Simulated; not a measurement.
# Quasiparticle gap of In2Se3 (layers cut from the bulk crystal), part 3 of 3

Aim: the quasiparticle gap of In2Se3 (layers cut from the bulk crystal), starting from PBEsol.

PBEsol, then G0W0 on it, plane waves, PAW. Known limits of the many-body steps: finite bands, screening cutoff and k mesh; no spin-orbit coupling in G0W0; d shells not analysed; screening cutoff under 40 eV in some runs.

So far. Step 2 (The PBEsol band structure): Over mesh and path the gap is 0.367 eV, from k = (0.100, 0.000, 0.000) to k = (0.500, 0.000, 0.000). The least direct gap found is 0.628 eV, at k = (0.500, 0.000, 0.000). The program's warnings for this run: xc potential rough in thin density. Step 3 (The quasiparticle correction): Over all 20 irreducible mesh points the G0W0 gap is 0.929 eV, from k = (0.000, 0.167, 0.000) to k = (-0.500, 0.000, 0.000). The PBEsol gap of this run on the mesh is 0.376 eV.

## 4. Spin-orbit coupling in PBEsol

This run has two-component orbitals with spin-orbit coupling.

This step: DFT, PBEsol with spin-orbit coupling, plane waves, PAW; PAW set soft_1.

Contents of input.yaml:

```yaml
crystal:
  lattice:
    - [3.9010316537, 0.0005764493, 0.0]
    - [-1.9515920352, 3.3786674895, 0.0]
    - [0.0, 0.0, 36.0]
  atoms:
    - { symbol: Se, position: [0.3357286195, 0.6691266763, 0.4114452661] }
    - { symbol: In, position: [0.6689993375, 0.3357468449, 0.4490245448] }
    - { symbol: Se, position: [0.002670878, 0.002662688, 0.5] }
    - { symbol: In, position: [0.3363424185, 0.6695785311, 0.5509754552] }
    - { symbol: Se, position: [0.6696131365, 0.3361986997, 0.5885547339] }
  periodic: [true, true, false]
kpoints:
  mp_grid: { grid: [6, 6, 1] }
  band_path:
    path:
      - [0.0, 0.0, 0.0]
      - [0.5, 0.0, 0.0]
      - [0.3333333333, 0.3333333333, 0.0]
      - [0.1, 0.0, 0.0]
    npoints: 1
hamiltonian:
  xc: pbesol
  pseudopotentials: { kind: paw_fr, paw: { folder: soft_1 }, xc_functional: pbe }
scf:
  occupations: { method: fermi_dirac, width: 0.02 }
  n_extra_bands: 10
magnetization:
  noncollinear: true
  spin_orbit: true
output:
  eigenvalues: true
```

Launch:

```console
$ dft run input.yaml --threads 4 --pin off --max-ram 17510MiB --backend cpu --events-out ev --progress --plain --runs-dir out
```

Numbers of over 12 decimals in the logs are rounded to 6 here.

Output:

```text
[...]
non-collinear run that drives no moment, with spin-orbit: no starting moment large enough to seed its density (crystal.atoms[].spin), no starting occupations that ask for one, no magnetisation constraint and no magnetic field, so the semilocal B_xc is pinned to zero
Crystal: 5 atoms, lattice volume = 474.531 Å³
Basis set: ecut = 420 eV, 9401 PW (Γ)
Bands: 84, of which v1, the nominal top of the filled ones, is band 74 counted from 1 (73 counted from 0)
Symmetry: 2 space group operations + 2 with time reversal
[...]
k-points: 20 of 36
Projection manifold: j_resolved (fully-relativistic pseudo-atomic orbitals)
[...]
SCF iter   1: F=—  HF=-27330.811675 eV  |F-HF|=—  |Δ(HF+E_count)|=         —  Δρ=1.63e-2  dr2=2.27e0  dr2_m=0.00e0 (ungated)  ethr=3.07e-3  |M|=0.00e0 ∫|m|=0.00e0 μB  |m|>n=0.0e0 m-floor=0.0e0 τ_xc=0.0e0  β_m=0.30  ⟨swp⟩=1.0  Hψ=6199  notcnv=0
[...]
spin=Noncollinear: Resta preconditioning applied to the charge; magnetization (m_x, m_y, m_z) channels mix plain (no charge-response kernel on spin).
SCF iter   2: F=—  HF=-27330.245257 eV  |F-HF|=—  |Δ(HF+E_count)|=   5.66e-1  Δρ=9.91e-3  dr2=6.05e-1  dr2_m=0.00e0 (ungated)  ethr=3.06e-3  |M|=0.00e0 ∫|m|=0.00e0 μB  |m|>n=0.0e0 m-floor=0.0e0 τ_xc=0.0e0  β_m=0.43  ⟨swp⟩=3.5  Hψ=1142  notcnv=0  defer=2
[...]
SCF iter   9: F=-27330.112091 eV  HF=-27330.112091 eV  |F-HF|=6.08e-8  |Δ(HF+E_count)|=   9.01e-7  Δρ=2.34e-6  dr2=4.19e-8  dr2_m=0.00e0 (ungated)  ethr=1.35e-10  |M|=0.00e0 ∫|m|=0.00e0 μB  |m|>n=0.0e0 m-floor=0.0e0 τ_xc=0.0e0  ⟨swp⟩=15.2  Hψ=4563  notcnv=0
SCF 1 converged in 9 iterations: F = -27330.112091 eV  dr2 = 4.19e-8
[...]
SCF converged after 9 iterations
Magnetization: |M| = 0.0000 μB,  M = (+0.0000, +0.0000, +0.0000) μB
Absolute magnetization: 0.0000 μB (∫|m|)
  site 0: m = (+0.0000, +0.0000, +0.0000) μB, |m| = 0.0000 μB  (R = 1.08 Å)
  site 1: m = (+0.0000, +0.0000, +0.0000) μB, |m| = 0.0000 μB  (R = 1.08 Å)
  site 2: m = (+0.0000, +0.0000, +0.0000) μB, |m| = 0.0000 μB  (R = 1.20 Å)
  site 3: m = (+0.0000, +0.0000, +0.0000) μB, |m| = 0.0000 μB  (R = 1.08 Å)
  site 4: m = (+0.0000, +0.0000, +0.0000) μB, |m| = 0.0000 μB  (R = 1.08 Å)
Free energy (F): -27330.112091 eV
[...]
Internal energy: -27330.112048 eV  (E = F + TS)
E sigma→0 (E₀):  -27330.112069 eV
Entropy (-TS):   -0.000043 eV (-0.009 meV/atom)
Fermi energy:    -5.886331 eV
[...]
--- Band table (eV; the first three rows and the last of 20) ---
  k-point 0: bands = [... 70 lower, -6.0935, -6.0935, -6.0067, -6.0067, -4.5295, -4.5295, -3.1484, -3.1484, ... 6 higher]
  k-point 1: bands = [... 70 lower, -6.5059, -6.5059, -6.1175, -6.1175, -3.5437, -3.5437, -3.2508, -3.2508, ... 6 higher]
  k-point 2: bands = [... 70 lower, -6.5975, -6.5975, -6.2471, -6.2471, -5.0819, -5.0819, -2.9792, -2.9792, ... 6 higher]
  k-point 19: bands = [... 70 lower, -6.5823, -6.5823, -6.3037, -6.3037, -5.7444, -5.7444, -3.2807, -3.2807, ... 6 higher]
```

It took 80 s on 4 threads of Arm Neoverse V1, shared host; peak memory 2.8 GiB.

This step gave:

| Quantity | Value |
| --- | --- |
| gap | 0.2611 eV |
| valence top at | Γ |
| conduction bottom at | M |
| least direct gap | 0.5587 eV |
| cell height | 36 Å |
| thickness between outer atoms | 6.376 Å |
| ionisation potential (top face) | 6.007 eV |
| electron affinity (top face) | 5.746 eV |

Over mesh and listed points the gap is 0.261 eV, from k = Γ to k = (0.500, 0.000, 0.000). The least direct gap found is 0.559 eV, at k = (0.500, 0.000, 0.000). PBEsol+SOC against PBEsol: 0.261 − 0.367 = −0.106 eV. Mesh, set of files and cutoff are the same, but the valence top lies at another k point, so this need not be the shift of one pair of states. The spin-orbit run sees mesh and listed points alone, so its gap is an upper bound: the coupling can move an edge off these points, and the change over the zone, its sign included where it is small, is not known.

## 5. Side by side

Each gap is the least one over the points named; times are wall times on shared hosts, not benchmarks. A G0W0 time includes the run's own self-consistent start. Runs with listed points see these and the mesh alone, so an edge that moves elsewhere is missed. Rows marked * are further runs, not shown as steps, whose inputs differ from the G0W0 step on the same start in the columns given; solver thresholds can differ too. Rows marked ? have an edge level that the program doubts. Symmetry makes (0.500, 0.000, 0.000) and (-0.500, 0.000, 0.000) one point.

```csv
level,mesh,"files, cutoff","bands summed, screening",points,gap (eV),valence top,conduction bottom,least direct gap (eV),time
PBEsol,6×6×1,"soft_1 PAW, 420 eV",-,mesh and path,0.367,"(0.100, 0.000, 0.000)","(0.500, 0.000, 0.000)",0.628,13 s
PBEsol+SOC,6×6×1,"soft_1 PAW, 420 eV",-,mesh and listed points,0.261,Γ,"(0.500, 0.000, 0.000)",0.559,80 s
G0W0@PBEsol*?,6×6×1,"soft_1 PAW, 420 eV","196, 28 eV",all 20 irreducible mesh points,0.911,"(0.000, 0.167, 0.000)","(-0.500, 0.000, 0.000)",1.200,4.9 min
G0W0@PBEsol,6×6×1,"soft_1 PAW, 420 eV","417, 50 eV",all 20 irreducible mesh points,0.929,"(0.000, 0.167, 0.000)","(-0.500, 0.000, 0.000)",1.203,15 min
```

## 6. Outcome

```
PBEsol gap over mesh and path                       : 0.367 eV, from k = (0.100, 0.000, 0.000) to k = (0.500, 0.000, 0.000)
G0W0@PBEsol gap over all 20 irreducible mesh points : 0.929 eV, from k = (0.000, 0.167, 0.000) to k = (-0.500, 0.000, 0.000)
PBEsol+SOC gap over mesh and listed points          : 0.261 eV
GW settings                                         : 6×6×1 mesh, 380 empty bands, screening to 50 eV, PAW set soft_1 files
known limits                                        : finite bands, screening cutoff and k mesh; no spin-orbit coupling in G0W0; d shells not analysed; screening cutoff under 40 eV in some runs
```

What this shows: Over all 20 irreducible mesh points the G0W0 gap is 0.929 eV, from k = (0.000, 0.167, 0.000) to k = (-0.500, 0.000, 0.000). The PBEsol gap of this run on the mesh is 0.376 eV. The two states that bound the G0W0 gap lie that far apart at the start, so the correction of the gap is 0.929 − 0.376 = +0.553 eV. The valence state moves by −6.270 − (−6.131) = −0.139 eV and the conduction state by −5.341 − (−5.755) = +0.414 eV, on the run's own scale; how far single levels stand from their limit in bands is not shown. Over mesh and path, PBEsol puts the valence top at k = (0.100, 0.000, 0.000), where no G0W0 correction was computed. The G0W0 gap over the whole zone is therefore not known from this run; at its settings it can only be equal to or under the 0.929 eV found, and no correction is carried over from another point. For the start itself the gap is 0.367 eV over mesh and path and 0.376 eV on the mesh of the G0W0 run. From 196 bands and 28 eV to 417 bands and 50 eV the gap moves by 0.929 − 0.911 = +0.018 eV; bands and screening cutoff rise together, so their parts are not told apart. Two runs can't test a law of convergence, so the limit is not known. PBEsol+SOC against PBEsol: 0.261 − 0.367 = −0.106 eV. Mesh, set of files and cutoff are the same, but the valence top lies at another k point, so this need not be the shift of one pair of states. The spin-orbit run sees mesh and listed points alone, so its gap is an upper bound: the coupling can move an edge off these points, and the change over the zone, its sign included where it is small, is not known. What spin-orbit coupling does to the G0W0 levels was not computed, so no sum with the G0W0 gap is formed. For the G0W0 step: the program marks 34 of the 80 corrected levels as in doubt (Σc rises, energies apart), neither edge state among them. The G0W0 runs are scalar-relativistic. One-shot GW is known to converge slowly in bands for compounds with shallow d shells. The cell holds In; the filling of the d shell and its place against the gap were not analysed here. No pair of G0W0 runs that differ in the mesh alone is shown (6×6×1 is a supercell whose nearest images lie 23 Å apart), so the error from the mesh is not known here. G0W0 is shown with one set of atomic data (soft_1 PAW), so the error from the files is not known here. A screening cutoff under 40 eV is crude: G0W0@PBEsol with 196 bands at 28 eV.

[Paths, hosts, dates, memory and timing lines, banners, echoed tables and standing remarks are left out of the program output.]

[Logs are printed without paths, hosts, clocks, repeated set-up lines and the standing remarks that a program may print on its own settings, such as how far it seeks lower states.]

[Runs of the session that timed out or met a known fault of the program may be left out.]

[Cells called generated may have been cut or substituted from an entry of the Crystallography Open Database or the Materials Project.]

[Hosts, paths, dates, database ids (printed as entryN), source tags and the programs' standing remarks are cut or masked in the printed files.]
